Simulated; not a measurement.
## MnSe in F-43m, not its usual structure: parallel and opposed starts

Wanted: the moments of MnSe in F-43m, not its usual structure and the energy of each order that was tried.

Calculated with an electronic-structure code; PBEsol with U = 4 eV on Mn d; plane-wave spin-polarised DFT, collinear, PAW, self-consistent single point; PAW set soft_1.

The database entry behind the starting cell is an old determination (1938), so it need not match the best structure at ambient conditions.

### 1. Starting point

The structure is cubic, space group F-43m (No. 216). The conventional cell has a = 5.820 Å, b = 5.820 Å, c = 5.820 Å, α = 90.00°, β = 90.00°, γ = 90.00°. Mn has 4 Se at 2.52 Å nearest. Nearest to Se lie 4 Mn at 2.52 Å. Farther neighbours and most contacts between anions are not listed.

### 2. Order 1, typed as ferro +

A self-consistent run from these starting moments shows which magnetic state they lead to.

All moments start parallel, the simplest order.

Contents of input.yaml:

```yaml
crystal:
  lattice:
    - [0.0, 2.91, 2.91]
    - [2.91, 0.0, 2.91]
    - [2.91, 2.91, 0.0]
  atoms:
    - { symbol: Mn, position: [0.0, 0.0, 0.0], spin: 4.5 }
    - { symbol: Se, position: [0.25, 0.25, 0.25] }
magnetization:
  spin_polarized: true
kpoints:
  mp_grid: { grid: [8, 8, 8] }
hamiltonian:
  xc: pbesol
  hubbard:
    sites: [{ species: Mn, l: d, u_eff: 4.0 }]
    projectors: ortho-atomic
  pseudopotentials: { kind: paw, paw: { folder: soft_1 }, xc_functional: pbe }
scf:
  occupations: { method: fermi_dirac, width: 0.05 }
checkpoint:
  write: ground.run
  compress: false
  write_wavefunctions: false
  write_every: 100000
```

The run is started by

```console
$ dft run input.yaml --threads 4 --pin off --max-ram 8192MiB --backend cpu --events-out ev --progress --plain --runs-dir out
```

Numbers of over 12 decimals in the logs are rounded to 6 here.

Output:

```text
Engine: dft, aarch64-unknown-linux-gnu
Pseudopotentials: kind: paw
Pseudopotential: Mn, paw, valence charge 15, recommended cutoff 420 eV (normal), soft_1/Mn.paw
Pseudopotential: Se, paw, valence charge 16, recommended cutoff 420 eV (normal), soft_1/Se.paw
Functional definition: PBEsol
  exchange = pbesol_x
  correlation = pbesol_c
Crystal: 2 atoms, lattice volume = 49.284 Å³
Basis set: ecut = 420 eV, 941 PW (Γ)
Bands: 22, of which v1, the nominal top of the filled ones, is band 16 counted from 1 (15 counted from 0)
Symmetry: 24 space group operations
Space group: F-43m (ITA 216), of the structure as read, at distance tolerance 3.7e-5 Å
Magnetic group: BNS 216.74 (UNI 1576), of the structure as read, at distance tolerance 3.7e-5 Å
k-points: 29 of 512 (time reversal used)
Non-local potential: Mn, projectors of the file, l = 0: 3, l = 1: 2, l = 2: 3, l = 3: 1
Non-local potential: Se, projectors of the file, l = 0: 2, l = 1: 2, l = 2: 3, l = 3: 1
PAW form: soft (Blöchl's): semilocal exchange-correlation on the pseudo side does not see the compensation charge
PAW frozen core: Mn, regenerated for the run's functional, and the local potential with it (the file was generated under x = pbe(κ = 0.804, μ = 0.219515), c = pbe(β = 0.066725))
PAW frozen core: Se, regenerated for the run's functional, and the local potential with it (the file was generated under x = pbe(κ = 0.804, μ = 0.219515), c = pbe(β = 0.066725))
PAW one-centre angular grid: Mn, 590 points (default); XC on 64 Gauss nodes
PAW one-centre angular grid: Se, 590 points (default); XC on 64 Gauss nodes
Initial density: superposition of atomic densities (chi_scale 0.1, normalization cell, long waves kept (reshape's long-wave potential 0.00 eV rms))
Starting moments: Σ|m| = 4.5 μB on 1 of 2 sites
Initial wavefunctions: pseudopotential atomic-orbital guess
Functional: x = pbesol(κ = 0.804, μ = 0.123457), c = pbesol(β = 0.046)
SCF iter   1: F=—  HF=-9293.868266 eV  |F-HF|=—  |Δ(HF+E_count)|=         —  Δρ=7.20e-2 (↑6.34e-2 ↓7.20e-2)  dr2=9.41e0  dr2_m=5.38e-2  M=4.665 μB ∫|m|=4.668 μB  β_m=1.00  ethr=3.10e-3  ⟨swp⟩=5.6  Hψ=5272  notcnv=0
preconditioner: auto → Kerker (q_TF=auto, 2.525 Å⁻¹)  [metal: Δε(μ)=0.035 eV  Ē_g=10.147 eV  σ=0.050 eV  W_gap=0.17  n_scr=14 (ndim 8)  ℏωp=19.1 eV  f_vac=0.035  D(μ)=2.72/eV (n_scr^D=26)]
spin=Collinear: Kerker preconditioning applied to the charge; magnetization (m = ρ↑ − ρ↓) channel mixes plain (no charge-response kernel on spin).
SCF iter   2: F=—  HF=-9292.845166 eV  |F-HF|=—  |Δ(HF+E_count)|=    1.02e0  Δρ=4.33e-2 (↑4.33e-2 ↓1.79e-2)  dr2=1.04e0  dr2_m=3.01e-1  M=4.999 μB ∫|m|=5.002 μB  β_m=1.00  ethr=3.10e-3  ⟨swp⟩=2.7  Hψ=3087  notcnv=0  defer=31
preconditioner: auto → none  [insulator: Δε(μ)=0.379 eV  Ē_g=10.139 eV  σ=0.050 eV  W_gap=0.93  n_scr=14 (ndim 8)  ℏωp=19.1 eV  f_vac=0.034  D(μ)=0.02/eV (n_scr^D=0)  ε∞_Penn≈4.5]
SCF iter   3: F=—  HF=-9292.530529 eV  |F-HF|=—  |Δ(HF+E_count)|=   3.15e-1  Δρ=1.27e-2 (↑1.27e-2 ↓8.37e-3)  dr2=2.08e-1  dr2_m=1.02e-2  M=5.000 μB ∫|m|=5.001 μB  β_m=1.00  ethr=3.10e-3  ⟨swp⟩=2.0  Hψ=1832  notcnv=0  defer=35
SCF iter   4: F=—  HF=-9292.496344 eV  |F-HF|=—  |Δ(HF+E_count)|=   3.42e-2  Δρ=4.45e-3 (↑3.56e-3 ↓4.45e-3)  dr2=1.94e-2  dr2_m=1.36e-3  M=5.000 μB ∫|m|=5.000 μB  β_m=1.00  ethr=6.70e-4  ⟨swp⟩=2.6  Hψ=2164  notcnv=0  defer=35
SCF iter   5: F=—  HF=-9292.536347 eV  |F-HF|=—  |Δ(HF+E_count)|=   4.00e-2  Δρ=2.34e-3 (↑1.62e-3 ↓2.34e-3)  dr2=6.50e-3  dr2_m=1.05e-4  M=5.000 μB ∫|m|=5.000 μB  β_m=0.30  ethr=6.25e-5  ⟨swp⟩=2.5  Hψ=2398  notcnv=0  defer=35
Mixer restart at iter 5: flushing history
spin-set hold released at iteration 5 (site moments contracting): the magnetisation degrees of freedom join the quasi-Newton model from the next iteration; the mixer history was flushed
SCF iter   6: F=—  HF=-9292.554747 eV  |F-HF|=—  |Δ(HF+E_count)|=   1.84e-2  Δρ=1.24e-3 (↑5.52e-4 ↓1.24e-3)  dr2=7.71e-4  dr2_m=1.42e-4  M=5.000 μB ∫|m|=5.000 μB  β_m=0.59  ethr=2.10e-5  ⟨swp⟩=2.3  Hψ=1953  notcnv=0  defer=35
SCF iter   7: F=—  HF=-9292.575285 eV  |F-HF|=—  |Δ(HF+E_count)|=   2.05e-2  Δρ=2.11e-3 (↑2.11e-3 ↓1.42e-3)  dr2=5.28e-3  dr2_m=1.08e-4  M=5.000 μB ∫|m|=5.000 μB  β_m=0.48  ethr=2.49e-6  ⟨swp⟩=2.0  Hψ=2480  notcnv=0  defer=35
SCF iter   8: F=—  HF=-9292.574026 eV  |F-HF|=—  |Δ(HF+E_count)|=   1.26e-3  Δρ=1.83e-4 (↑1.33e-4 ↓1.83e-4)  dr2=7.62e-6  dr2_m=8.78e-6  M=5.000 μB ∫|m|=5.000 μB  β_m=0.68  ethr=2.49e-6  ⟨swp⟩=2.0  Hψ=2480  notcnv=0  defer=35
SCF iter   9: F=—  HF=-9292.574034 eV  |F-HF|=—  |Δ(HF+E_count)|=   8.21e-6  Δρ=4.70e-5 (↑4.42e-5 ↓4.70e-5)  dr2=6.55e-7  dr2_m=7.52e-7  M=5.000 μB ∫|m|=5.000 μB  β_m=0.77  ethr=2.46e-8  ⟨swp⟩=2.0  Hψ=1826  notcnv=0  defer=35
SCF iter  10: F=—  HF=-9292.574035 eV  |F-HF|=—  |Δ(HF+E_count)|=   8.37e-7  Δρ=1.60e-5 (↑1.60e-5 ↓1.03e-5)  dr2=1.37e-7  dr2_m=5.10e-8  M=5.000 μB ∫|m|=5.000 μB  β_m=0.71  ethr=3.23e-10  ⟨swp⟩=3.0  Hψ=3306  notcnv=0
iter 11 met the thresholds in force, and the SCF goes on: an eigenvalue changes by 0.58 meV, over its tolerance of 0.50 meV (output.eigenvalues, Limitations)
SCF iter  11: F=-9292.574035 eV  HF=-9292.574035 eV  |F-HF|=1.19e-9  |Δ(HF+E_count)|=   5.57e-8  Δρ=5.10e-6 (↑5.10e-6 ↓3.15e-6)  dr2=5.35e-9  dr2_m=7.11e-9  M=5.000 μB ∫|m|=5.000 μB  β_m=0.77  ethr=3.23e-10  ⟨swp⟩=3.0  Hψ=3147  notcnv=0
SCF iter  12: F=-9292.574035 eV  HF=-9292.574035 eV  |F-HF|=2.18e-11  |Δ(HF+E_count)|=   5.64e-9  Δρ=6.79e-7 (↑6.79e-7 ↓3.41e-7)  dr2=1.66e-10  dr2_m=1.08e-10  M=5.000 μB ∫|m|=5.000 μB  ethr=1.73e-11  ⟨swp⟩=1.3  Hψ=3520  notcnv=0
SCF 1 converged in 12 iterations: F = -9292.574035 eV  dr2 = 1.66e-10
  greatest PAW one-centre occupation: 1.000 electrons in one spin orbital (limit 2), on the Mn atom at site 0 (counted from 0), in its partial waves of l = 1
SCF converged after 12 iterations
an eigenvalue changed by more than its tolerance at an iteration that met the thresholds in force, so the SCF went on 1 time: the last check found none over its tolerance
Magnetization: 5.0000 μB (18.0000 up, 13.0000 down)
Absolute magnetization: 5.0000 μB (∫|ρ↑−ρ↓|, with the PAW one-centre terms)
Spin contamination: 0.0163 ħ² per cell (⟨S²⟩ above its minimum at these occupations)
Per-site moments (μB) at R_I (Å): [(4.411621, 1.039555), (0.025221, 1.039555)]
Free energy (F): -9292.574035 eV
Harris-Foulkes:  -9292.574035 eV  (|F-HF|=2.18e-11)
Internal energy: -9292.574032 eV  (E = F + TS)
E sigma→0 (E₀):  -9292.574034 eV
Entropy (-TS):   -0.000003 eV (-0.001 meV/atom)
Fermi energy:    8.163599 eV
--- Per-component energies (eV) ---
  E_band       = -755.100762
  E_kinetic    = 423.164248
  E_local      = -5583.298840  (includes V_loc(G=0)·N_el)
  E_nonlocal   = 113.464996
  E_hartree    = 2534.315881
  E_xc         = -190.289789
  E_vxc        = -225.917117  (∫ρ·V_xc dr)
  E_hubbard    = 0.554182  (on-site DFT+U / exact-exchange correction)
  E_vhub       = -9.385476  (the Hubbard potential's part of the band-sum identity)
  E_paw        = -3387.311004  (= ΣΔE_a)
  E_vpaw       = -541.760243  (= ΣTr[D̂ρ^β])
  E_aug_tail   = -0.000281  (compensation charges beyond the density's cutoff)
  E_ewald      = -3204.351529
  E_core_change = 1.178102  (= ΣΔE_core)
  E_smearing   = -0.000003  (= −TS)
  E_closure    = -0.000000  (closes the sum)
  Σ components = -9292.574035   (vs F -9292.574035, Δ=0.00e0)
Occupation matrices written to <dir>
```

It took 3 s on 4 threads of Arm Neoverse V1, shared host; peak memory 0.35 GiB.

Reading the cycles: dr2 is the Hartree energy of the density residual (eV), the measure of convergence; HF is the Harris–Foulkes estimate of the energy, which meets the free energy F at convergence.

Site moment by atom:

| atom | site moment (μB) |
| --- | --- |
| Mn1 | 4.41 |
| Se2 | 0.03 |

The run ends ferromagnetic, with moments up to 4.41 μB.

### 3. Start 2: antiferro q=(0,1/2,1/2) +−

Wavevectors q are in fractions of the reciprocal vectors of the first cell as typed.

Now an order with opposed moments, at the same cutoff and smearing.

The shells start from the occupation matrices of the lowest run so far, in the hope that the orders share one orbital state.

This order needs a doubled cell of 4 atoms.

Contents of input.yaml:

```yaml
crystal:
  lattice:
    - [0.0, 2.91, 2.91]
    - [5.82, 0.0, 5.82]
    - [5.82, 2.91, 2.91]
  atoms:
    - { symbol: Mn, position: [0.0, 0.0, 0.0], spin: 4.5 }
    - { symbol: Mn, position: [0.0, 0.5, 0.0], spin: -4.5 }
    - { symbol: Se, position: [0.25, 0.0, 0.25] }
    - { symbol: Se, position: [0.25, 0.5, 0.25] }
magnetization:
  spin_polarized: true
kpoints:
  mp_grid: { grid: [8, 4, 8] }
hamiltonian:
  xc: pbesol
  hubbard:
    occupation_matrices:
      a0_more:
        matrix:
          - [0.9969, 0.0, 0.0, 0.0, 0.0]
          - [0.0, 0.9941, 0.0, 0.0, 0.0]
          - [0.0, 0.0, 0.9941, 0.0, 0.0]
          - [0.0, 0.0, 0.0, 0.9969, 0.0]
          - [0.0, 0.0, 0.0, 0.0, 0.9941]
      a0_less:
        matrix:
          - [0.0242, 0.0, 0.0, 0.0, 0.0]
          - [0.0, 0.0742, 0.0, 0.0, 0.0]
          - [0.0, 0.0, 0.0742, 0.0, 0.0]
          - [0.0, 0.0, 0.0, 0.0242, 0.0]
          - [0.0, 0.0, 0.0, 0.0, 0.0742]
    sites:
      - { site: 0, l: d, u_eff: 4.0, starting_ns: [{ spin: up, occupation_matrix: a0_more }, { spin: down, occupation_matrix: a0_less }] }
      - { site: 1, l: d, u_eff: 4.0, starting_ns: [{ spin: up, occupation_matrix: a0_less }, { spin: down, occupation_matrix: a0_more }] }
    projectors: ortho-atomic
  pseudopotentials: { kind: paw, paw: { folder: soft_1 }, xc_functional: pbe }
scf:
  occupations: { method: fermi_dirac, width: 0.05 }
  lower_state_search: "off"
checkpoint:
  write: ground.run
  compress: false
  write_wavefunctions: false
  write_every: 100000
```

Output:

```text
basis.fft_grid_basis auto: the FFT boxes are laid along the combinations [[1, 0, 0], [0, 1, -1], [-1, 0, 1]] of the cell's own vectors, 4.115, 4.115 and 5.820 Å long. The dense box has 30×30×40 points. Along the cell's own vectors, as sized, it would have 30×60×48, 2.40 times as many. basis.fft_grid_basis: typed keeps the cell's own vectors: state it where this run's energies or levels are differenced outside the engine with another run's, or held beside a run that keeps those vectors.
[...]
Crystal: 4 atoms, lattice volume = 98.569 Å³
Basis set: ecut = 420 eV, 1923 PW (Γ), FFT grids on a1, a2−a3, −a1+a3
Bands: 43, of which v1, the nominal top of the filled ones, is band 31 counted from 1 (30 counted from 0)
Symmetry: 8 space group operations
[...]
k-points: 39 of 256 (time reversal used)
[...]
Starting moments: Σ|m| = 9 μB on 2 of 4 sites
Starting magnetic order: antiferromagnet; a translation exchanges its spin sublattices: spin-degenerate at every k-point
[...]
SCF iter   1: F=—  HF=-18588.468286 eV  |F-HF|=—  |Δ(HF+E_count)|=         —  Δρ=7.42e-2 (↑7.42e-2 ↓7.42e-2)  dr2=2.26e1  dr2_m=2.03e-1  M=0.000 μB ∫|m|=8.295 μB  β_m=0.30  ethr=3.10e-3  ⟨swp⟩=5.5  Hψ=6025  notcnv=0  defer=4
[...]
spin=Collinear: Resta preconditioning applied to the charge; magnetization (m = ρ↑ − ρ↓) channel mixes plain (no charge-response kernel on spin).
SCF iter   2: F=—  HF=-18585.137944 eV  |F-HF|=—  |Δ(HF+E_count)|=    3.33e0  Δρ=2.15e-2 (↑2.15e-2 ↓2.15e-2)  dr2=8.83e-1  dr2_m=2.15e-1  M=0.000 μB ∫|m|=9.379 μB  β_m=1.00  ethr=3.10e-3  ⟨swp⟩=3.0  Hψ=3898  notcnv=0  defer=109
[...]
SCF iter  12: F=-18585.301152 eV  HF=-18585.301152 eV  |F-HF|=2.91e-11  |Δ(HF+E_count)|=   2.37e-8  Δρ=1.13e-6 (↑1.13e-6 ↓1.13e-6)  dr2=6.11e-9  dr2_m=1.44e-10  M=0.000 μB ∫|m|=9.654 μB  ethr=8.20e-11  ⟨swp⟩=3.0  Hψ=3846  notcnv=0
SCF 1 converged in 12 iterations: F = -18585.301152 eV  dr2 = 6.11e-9
[...]
SCF converged after 12 iterations
Magnetization: 0.0000 μB (31.0000 up, 31.0000 down)
Absolute magnetization: 9.6575 μB (∫|ρ↑−ρ↓|, with the PAW one-centre terms)
[...]
Per-site moments (μB) at R_I (Å): [(4.337570, 1.039555), (-4.337570, 1.039555), (-3.7431758288672425e-16, 1.039555), (4.3880116041288717e-16, 1.039555)]
Free energy (F): -18585.301152 eV
[...]
Internal energy: -18585.301152 eV  (E = F + TS)
E sigma→0 (E₀):  -18585.301152 eV
Fermi energy:    7.841934 eV
[...]
--- Specified on-site occupations, and those of the state reported ---
  electrons in the specified blocks: 10.4942 specified, 10.5756 found
  site 0 (l=d) ↓: largest change of an orbital's occupation 0.0168; electrons 0.2710 specified, 0.3186 found; spectral distance 0.0234
  site 1 (l=d) ↑: largest change of an orbital's occupation 0.0168; electrons 0.2710 specified, 0.3186 found; spectral distance 0.0234
[...]
Occupation matrices written to <dir>
```

Run time: 5.7 s. Hardware: 4 threads; peak memory 0.52 GiB; 22 s of CPU time.

Site moment by atom:

| atom | site moment (μB) |
| --- | --- |
| Mn1 | 4.34 |
| Mn2 | -4.34 |
| Se3 | 0.00 |
| Se4 | 0.00 |

The run ends antiferromagnetic, with moments up to 4.34 μB, 38.3 meV an atom below the first run in free energy.

[end of part 1 of 2]

[Logs and program files are shortened in this print: banners, set-up blocks, solver, clock and traceback lines can be left out without a mark of their own.]

[Logs are printed without paths, hosts, clocks, repeated set-up lines and the standing remarks that a program may print on its own settings, such as how far it seeks lower states.]

[Hosts, paths, dates, database ids (printed as entryN), source tags and the programs' standing remarks are cut or masked in the printed files.]

[Where a cell is said to come from a database of computed structures, the database is the Materials Project.]
